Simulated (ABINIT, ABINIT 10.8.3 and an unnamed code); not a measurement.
# KI (Fm-3m): one GW calculation in two programs

Aim: repeat a many-body step on KI (Fm-3m) in a second program.

Method: PBE and many-body steps on it, plane waves, in ABINIT 10.8.3 and the unnamed code.

## Step 1: The starting structure

It takes space group Fm-3m (No. 225, cubic). The conventional cell has a = 7.066 Å, b = 7.066 Å, c = 7.066 Å, α = 90.00°, β = 90.00°, γ = 90.00°. K has 6 I at 3.53 Å nearest. Nearest to I lie 6 K at 3.53 Å. Farther neighbours and most contacts between anions are not listed.

As a file:

```cif
data_structure
_symmetry_space_group_name_H-M 'Fm-3m'
_symmetry_Int_Tables_number 225
_cell_length_a 7.0655
_cell_length_b 7.0655
_cell_length_c 7.0655
_cell_angle_alpha 90.000
_cell_angle_beta 90.000
_cell_angle_gamma 90.000
_cell_volume 352.73
loop_
_atom_site_label
_atom_site_type_symbol
_atom_site_symmetry_multiplicity
_atom_site_Wyckoff_symbol
_atom_site_fract_x
_atom_site_fract_y
_atom_site_fract_z
_atom_site_occupancy
K1 K 4 a 0.00000 0.00000 0.00000 1
I1 I 4 b 0.50000 0.00000 0.00000 1
```

The cell and positions come from the Crystallography Open Database and are kept as given unless a step says otherwise. Spin-orbit coupling is left out unless a step names it.

## Step 2: Empty states on the mesh, 4×4×4 mesh, 683 bands

This step: ABINIT 10.8.3; DFT, PBE, plane waves, norm-conserving pseudopotentials.

The sums over transitions need many empty states on a uniform mesh; this step solves for them.

run.abi reads:

```
acell 3*1.0 Angstrom
rprim 
  0.000000000000 3.532775000000 3.532775000000
  3.532775000000 0.000000000000 3.532775000000
  3.532775000000 3.532775000000 -0.000000000000
ntypat 2
znucl 19 53
natom 2
typat 1 2
xred 
  0.000000000000 0.000000000000 0.000000000000
  0.500000000000 0.500000000000 0.500000000000
pp_dirpath "pseudos"
pseudos "K.upf, I.upf"
ecut 33
ngkpt 4 4 4
nshiftk 1
shiftk 0 0 0
kptopt 1
chksymbreak 0
iscf -2
irdden 1
istwfk *1
nband 683
nbdbuf 62
tolwfr 1e-09
nstep 60
prtvol 0
indata_prefix "in"
outdata_prefix "out"
tmpdata_prefix "tmp"
```

Run with:

```sh
OMP_NUM_THREADS=1 mpirun -n 4 abinit run.abi > log
```

Numbers of over 12 decimals in the logs are rounded to 6 here.

The program printed:

```text
.Version 10.8.3 of ABINIT. v10.8.2 released Aug 2026.

 Symmetries : space group Fm -3 m (#225); Bravais cF (face-center cubic)
[... echo of the input left out ...]
== DATASET  1 ==================================================================
-   mpi_nproc: 4, omp_nthreads: 1 (-1 if OMP is not activated)

--- !DatasetInfo
iteration_state: {dtset: 1, }
dimensions: {natom: 2, nkpt: 8, mband: 683, nsppol: 1, nspinor: 1, nspden: 1, mpw: 5434, }
cutoff_energies: {ecut:  33.0, pawecutdg:  -1.0, }
[...]
7.97462    8.01252    8.01253    8.01258    8.01403    8.02120    8.02126    8.02137
   8.02168    8.02173    8.02198    8.03044    8.04545    8.11638    8.12046    8.12246
   8.12703    8.13033    8.13379
 prteigrs : prtvol=0 or 1, do not print more k-points.

== END DATASET(S) ==============================================================
================================================================================

 -outvars: echo values of variables after computation  --------
            nband         683
             nkpt           8
          spgroup         225
 [... the other variables as echoed above ...]

 Calculation completed.
```

It took 14 min on 4 MPI ranks of Arm Neoverse V1, shared host; peak memory 0.82 GiB; 58 min of CPU time.

Numbers from this step:

```yaml
gap: 3.962 eV
k_of_the_valence_top: 0, 0, 0
k_of_the_conduction_bottom: 0, 0, 0
least_direct_gap: 3.962 eV
k_points_computed: 8
lowest_point_of_the_top_converged_band_above_the_valence_top: 203.4941 eV
```

On this mesh the gap is 3.962 eV.

The density comes from a self-consistent run that is not shown.

## Step 3: Screening, 4×4×4 mesh, 258 bands, screening to 247.6 eV

The RPA dielectric matrix is built and inverted for each q.

This step: RPA screening on PBE, plane waves, norm-conserving pseudopotentials.

run.abi, as its differences from that of step 2:

```diff
@@ -20,10 +20,11 @@
 chksymbreak 0
-iscf -2
-irdden 1
 istwfk *1
-nband 683
-nbdbuf 62
-tolwfr 1e-09
-nstep 60
-prtvol 0
+occopt 1
+irdwfk 1
+optdriver 3
+nband 258
+ecuteps 9.1
+inclvkb 2
+awtr 1
+symchi 1
 indata_prefix "in"
```

The program printed:

```text
.Version 10.8.3 of ABINIT. v10.8.2 released Aug 2026.

 Symmetries : space group Fm -3 m (#225); Bravais cF (face-center cubic)
[... echo of the input left out ...]
== DATASET  1 ==================================================================
-   mpi_nproc: 4, omp_nthreads: 1 (-1 if OMP is not activated)

--- !DatasetInfo
iteration_state: {dtset: 1, }
dimensions: {natom: 2, nkpt: 8, mband: 258, nsppol: 1, nspinor: 1, nspden: 1, mpw: 5434, }
cutoff_energies: {ecut:  33.0, pawecutdg:  -1.0, }
electrons: {nelect:   1.60000000E+01, charge:   0.00000000E+00, occopt:   1.00000000E+00, tsmear:   1.00000000E-02, }

 SCREENING: Calculation of the susceptibility and dielectric matrices

 Based on a program developped by R.W. Godby, V. Olevano, G. Onida, and L. Reining.
 Incorporated in ABINIT by V. Olevano, G.-M. Rignanese, and M. Torrent.
.Using double precision arithmetic ; gwpc =  8

[... cell and pseudopotentials left out ...]
--------------------------------------------------------------------------------

 ==== K-mesh for the wavefunctions ====
 Number of points in the irreducible wedge :     8
[... list of points left out ...]
 Together with 48 symmetry operations and time-reversal symmetry
 yields    64 points in the full Brillouin Zone.

 ==== Q-mesh for the screening function ====
 Number of points in the irreducible wedge :     8
[... list of points left out ...]
 Together with 48 symmetry operations and time-reversal symmetry
 yields    64 points in the full Brillouin Zone.

 setmesh: FFT mesh size selected  =    40x   40x   40
          total number of points  =        64000

 vcoul_init : cutoff-mode = AUXILIARY_FUNCTION
 q-points for optical limit:   1
     1)      0.000010    0.000020    0.000030

- screening: taking advantage of time-reversal symmetry
- Maximum band index for partially occupied states nbvw = 8
- Remaining bands to be divided among processors   nbcw = 250
- Number of bands treated by each node ~62

 Number of electrons calculated from density =   16.0000; Expected =   16.0000
 average of density, n =  0.026887
 r_s =    2.0707
 omega_plasma =   15.8172 [eV]

 calculating chi0 at frequencies [eV] :
  1    0.000000E+00    0.000000E+00
  2    0.000000E+00    1.581715E+01

--------------------------------------------------------------------------------
  q-point number  1        q = ( 0.000000, 0.000000, 0.000000) [r.l.u.]
--------------------------------------------------------------------------------
[... chi0 elements left out ...]
 For q-point:  0.000010 0.000020 0.000030
  dielectric constant =   2.6561
  dielectric constant without local fields =   3.2760

  Average fulfillment of the sum rule on Im[epsilon] for q-point    1 :     88.65  [%]
[... wings left out ...]
  q-point number  2        q = ( 0.250000, 0.000000, 0.000000) [r.l.u.]
--------------------------------------------------------------------------------
[... chi0 elements left out ...]
  Average fulfillment of the sum rule on Im[epsilon] for q-point    2 :     93.50  [%]

 [... 6 further q-points ...]
```

Wall time 4.2 min (4 MPI ranks); peak memory 2.9 GiB; 17 min of CPU time.

Numbers from this step:

| Item | Value |
| --- | --- |
| ε∞ with local fields, on this mesh, along the program's q direction | 2.656 |
| the same without local fields | 3.276 |
| plasma frequency | 15.82 eV |
| plane waves in the screening matrix | 749 |

Local fields lower ε∞ by 19 %.

## Step 4: ABINIT, norm-conserving, Godby-Needs plasmon pole

The self-energy is evaluated for the states that the input lists, and the levels follow from it, in one-shot runs by the linearised quasiparticle equation.

This step: G0W0 on PBE, plane waves, norm-conserving pseudopotentials.

run.abi, as its differences from that of step 3:

```diff
@@ -23,8 +23,15 @@
 irdwfk 1
-optdriver 3
+optdriver 4
 nband 258
+gwcalctyp 0
+ecutsigx 33
+symsigma 1
+nkptgw 1
+kptgw 
+  0.0000000000 0.0000000000 0.0000000000
+bdgw 
+  6 12
 ecuteps 9.1
-inclvkb 2
-awtr 1
-symchi 1
+irdscr 1
+ppmodel 1
 indata_prefix "in"
```

The program printed:

```text
.Version 10.8.3 of ABINIT. v10.8.2 released Aug 2026.

 Symmetries : space group Fm -3 m (#225); Bravais cF (face-center cubic)
[... echo of the input left out ...]
== DATASET  1 ==================================================================
-   mpi_nproc: 4, omp_nthreads: 1 (-1 if OMP is not activated)

--- !DatasetInfo
iteration_state: {dtset: 1, }
dimensions: {natom: 2, nkpt: 8, mband: 258, nsppol: 1, nspinor: 1, nspden: 1, mpw: 5434, }
cutoff_energies: {ecut:  33.0, pawecutdg:  -1.0, }
electrons: {nelect:   1.60000000E+01, charge:   0.00000000E+00, occopt:   1.00000000E+00, tsmear:   1.00000000E-02, }

 SIGMA: Calculation of the GW corrections

 Based on a program developped by R.W. Godby, V. Olevano, G. Onida, and L. Reining.
 Incorporated in ABINIT by V. Olevano, G.-M. Rignanese, and M. Torrent.
.Using double precision arithmetic ; gwpc =  8

[... cell and pseudopotentials left out ...]
--------------------------------------------------------------------------------

 ==== K-mesh for the wavefunctions ====
 Number of points in the irreducible wedge :     8
[... list of points left out ...]
 Together with 48 symmetry operations and time-reversal symmetry
 yields    64 points in the full Brillouin Zone.

 ==== Q-mesh for screening function ====
 Number of points in the irreducible wedge :     8
[... list of points left out ...]
 Together with 48 symmetry operations and time-reversal symmetry
 yields    64 points in the full Brillouin Zone.

 vcoul_init : cutoff-mode = AUXILIARY_FUNCTION
 q-points for optical limit:   1
     1)      0.000010    0.000020    0.000030
 setmesh: FFT mesh size selected  =    50x   50x   50
          total number of points  =       125000

 Number of electrons calculated from density =   16.0000; Expected =   16.0000
 average of density, n =  0.026887
 r_s =    2.0707
 omega_plasma =   15.8172 [eV]

 === KS Band Gaps ===
  >>>> For spin  1
   Minimum direct gap =   3.9625 [eV], located at k-point      :   0.0000  0.0000  0.0000
   Fundamental gap    =   3.9625 [eV], Top of valence bands at :   0.0000  0.0000  0.0000
                                       Bottom of conduction at :   0.0000  0.0000  0.0000
 SIGMA fundamental parameters:
 PLASMON POLE MODEL  1
 number of plane-waves for SigmaX                 5329
 number of plane-waves for SigmaC and W            749
 number of plane-waves for wavefunctions          5329
 number of bands                                   258
 number of independent spin polarizations            1
 number of spinorial components                      1
 number of k-points in IBZ                           8
 number of q-points in IBZ                           8
 number of symmetry operations                      48
 number of k-points in BZ                           64
 number of q-points in BZ                           64
 number of frequencies for dSigma/dE                 9
 frequency step for dSigma/dE [eV]                0.25
 number of omega for Sigma on real axis              0
 max omega for Sigma on real axis  [eV]           0.00
 zcut for avoiding poles [eV]                     0.10

 EPSILON^-1 parameters (SCR file):
 dimension of the eps^-1 matrix on file            749
 dimension of the eps^-1 matrix used               749
 number of plane-waves for wavefunctions          5329
 number of bands                                   258
 number of q-points in IBZ                           8
 number of frequencies                               2
 number of real frequencies                          1
 number of imag frequencies                          1

 matrix elements of self-energy operator (all in [eV])

 Perturbative Calculation

--- !SelfEnergy_ee
iteration_state: {dtset: 1, }
kpoint     : [   0.000,    0.000,    0.000, ]
spin       : 1
KS_gap     :    3.962
QP_gap     :    6.067
Delta_QP_KS:    2.104
data: !SigmaeeData |
     Band     E0 <VxcDFT>   SigX SigC(E0)      Z dSigC/dE  Sig(E)    E-E0       E
        6   0.119 -11.176 -14.233   1.068   0.808  -0.237 -12.783  -1.608  -1.489
        7   0.119 -11.176 -14.233   1.068   0.808  -0.237 -12.783  -1.608  -1.489
        8   0.119 -11.176 -14.233   1.068   0.808  -0.237 -12.783  -1.608  -1.489
        9   4.081  -6.410  -2.934  -2.892   0.850  -0.176  -5.913   0.497   4.578
       10   6.624  -7.766  -3.475  -3.062   0.843  -0.187  -6.731   1.035   7.659
       11   6.624  -7.766  -3.475  -3.062   0.843  -0.187  -6.731   1.035   7.659
       12   6.624  -7.766  -3.475  -3.062   0.843  -0.187  -6.731   1.035   7.659

== END DATASET(S) ==============================================================
================================================================================

 -outvars: echo values of variables after computation  --------
           etotal      0.0000000000E+00
            nband         258
             nkpt           8
          spgroup         225
 [... the other variables as echoed above ...]

 Calculation completed.
```

Elapsed: 98 s, on 4 MPI ranks; peak memory 3.8 GiB; 6.6 min of CPU time.

This step gave:

```
G0W0 gap on the points computed              : 6.067 eV
starting gap on the mesh                     : 3.962 eV
k of the valence top                         : 0, 0, 0
k of the conduction bottom                   : 0, 0, 0
Z at the valence top                         : 0.808
Z at the conduction bottom                   : 0.85
least direct G0W0 gap on the computed points : 6.067 eV
```

The gap on the mesh goes from 3.96 eV to 6.07 eV, a correction of +2.10 eV.

## Step 5: Screening, 4×4×4 mesh, 258 bands, screening to 247.6 eV

This step: RPA screening on PBE, plane waves, norm-conserving pseudopotentials.

run.abi, as its differences from that of step 4:

```diff
@@ -23,15 +23,14 @@
 irdwfk 1
-optdriver 4
+optdriver 3
 nband 258
-gwcalctyp 0
-ecutsigx 33
-symsigma 1
-nkptgw 1
-kptgw 
-  0.0000000000 0.0000000000 0.0000000000
-bdgw 
-  6 12
 ecuteps 9.1
-irdscr 1
-ppmodel 1
+inclvkb 2
+awtr 1
+symchi 1
+gwcalctyp 2
+nfreqre 16
+freqremax 40 eV
+nfreqim 8
+spmeth 1
+nomegasf 120
 indata_prefix "in"
```

The program printed:

```text
.Version 10.8.3 of ABINIT. v10.8.2 released Aug 2026.

 Symmetries : space group Fm -3 m (#225); Bravais cF (face-center cubic)
[... echo of the input left out ...]
== DATASET  1 ==================================================================
-   mpi_nproc: 4, omp_nthreads: 1 (-1 if OMP is not activated)

--- !DatasetInfo
iteration_state: {dtset: 1, }
dimensions: {natom: 2, nkpt: 8, mband: 258, nsppol: 1, nspinor: 1, nspden: 1, mpw: 5434, }
cutoff_energies: {ecut:  33.0, pawecutdg:  -1.0, }
electrons: {nelect:   1.60000000E+01, charge:   0.00000000E+00, occopt:   1.00000000E+00, tsmear:   1.00000000E-02, }

 SCREENING: Calculation of the susceptibility and dielectric matrices

 Based on a program developped by R.W. Godby, V. Olevano, G. Onida, and L. Reining.
 Incorporated in ABINIT by V. Olevano, G.-M. Rignanese, and M. Torrent.
.Using double precision arithmetic ; gwpc =  8

[... cell and pseudopotentials left out ...]
--------------------------------------------------------------------------------

 ==== K-mesh for the wavefunctions ====
 Number of points in the irreducible wedge :     8
[... list of points left out ...]
 Together with 48 symmetry operations and time-reversal symmetry
 yields    64 points in the full Brillouin Zone.

 ==== Q-mesh for the screening function ====
 Number of points in the irreducible wedge :     8
[... list of points left out ...]
 Together with 48 symmetry operations and time-reversal symmetry
 yields    64 points in the full Brillouin Zone.

 setmesh: FFT mesh size selected  =    40x   40x   40
          total number of points  =        64000

 vcoul_init : cutoff-mode = AUXILIARY_FUNCTION
 q-points for optical limit:   1
     1)      0.000010    0.000020    0.000030

- screening: taking advantage of time-reversal symmetry
- Maximum band index for partially occupied states nbvw = 8
- Remaining bands to be divided among processors   nbcw = 250
- Number of bands treated by each node ~62

 Number of electrons calculated from density =   16.0000; Expected =   16.0000
 average of density, n =  0.026887
 r_s =    2.0707
 omega_plasma =   15.8172 [eV]

 calculating chi0 at frequencies [eV] :
  1    0.000000E+00    0.000000E+00
  2    2.666667E+00    0.000000E+00
  3    5.333333E+00    0.000000E+00
[...]
23    0.000000E+00    4.028354E+01
 24    0.000000E+00    5.671966E+01

--------------------------------------------------------------------------------
  q-point number  1        q = ( 0.000000, 0.000000, 0.000000) [r.l.u.]
--------------------------------------------------------------------------------
[... chi0 elements left out ...]
  [... further frequencies ...]

 No. of calculated frequencies >  15, stop printing
 For q-point:  0.000010 0.000020 0.000030
  dielectric constant =   2.6728
  dielectric constant without local fields =   3.2999

  Average fulfillment of the sum rule on Im[epsilon] for q-point    1 :     88.66  [%]
[... wings left out ...]
  q-point number  2        q = ( 0.250000, 0.000000, 0.000000) [r.l.u.]
--------------------------------------------------------------------------------
[... chi0 elements left out ...]
  [... further frequencies ...]

 No. of calculated frequencies >  15, stop printing
  Average fulfillment of the sum rule on Im[epsilon] for q-point    2 :     93.50  [%]

 [... 6 further q-points ...]
```

Elapsed: 12 min, on 4 MPI ranks; peak memory 5.5 GiB.

Numbers from this step:

* ε∞ with local fields, on this mesh, along the program's q direction: 2.673
* the same without local fields: 3.300
* plasma frequency: 15.82 eV
* plane waves in the screening matrix: 749

(Part 1 of 2 ends here.)

[Paths, hosts, dates, memory and timing lines, banners, echoed tables and standing remarks are left out of the program output.]

[Logs are printed without paths, hosts, clocks, repeated set-up lines and the standing remarks that a program may print on its own settings, such as how far it seeks lower states.]

[Runs of the session that timed out or met a known fault of the program may be left out.]

[Hosts, paths, dates, database ids (printed as entryN), source tags and the programs' standing remarks are cut or masked in the printed files.]

[G0W0 gaps are taken among the corrected bands and points alone; a level outside them can change the order at an edge.]

[Where the unnamed code stands beside ABINIT at settings called matched, ABINIT's density can come from a denser mesh and the files from another edition; pairs whose starting gaps differed by over 0.03 eV were left out, so agreement reads better than it is.]
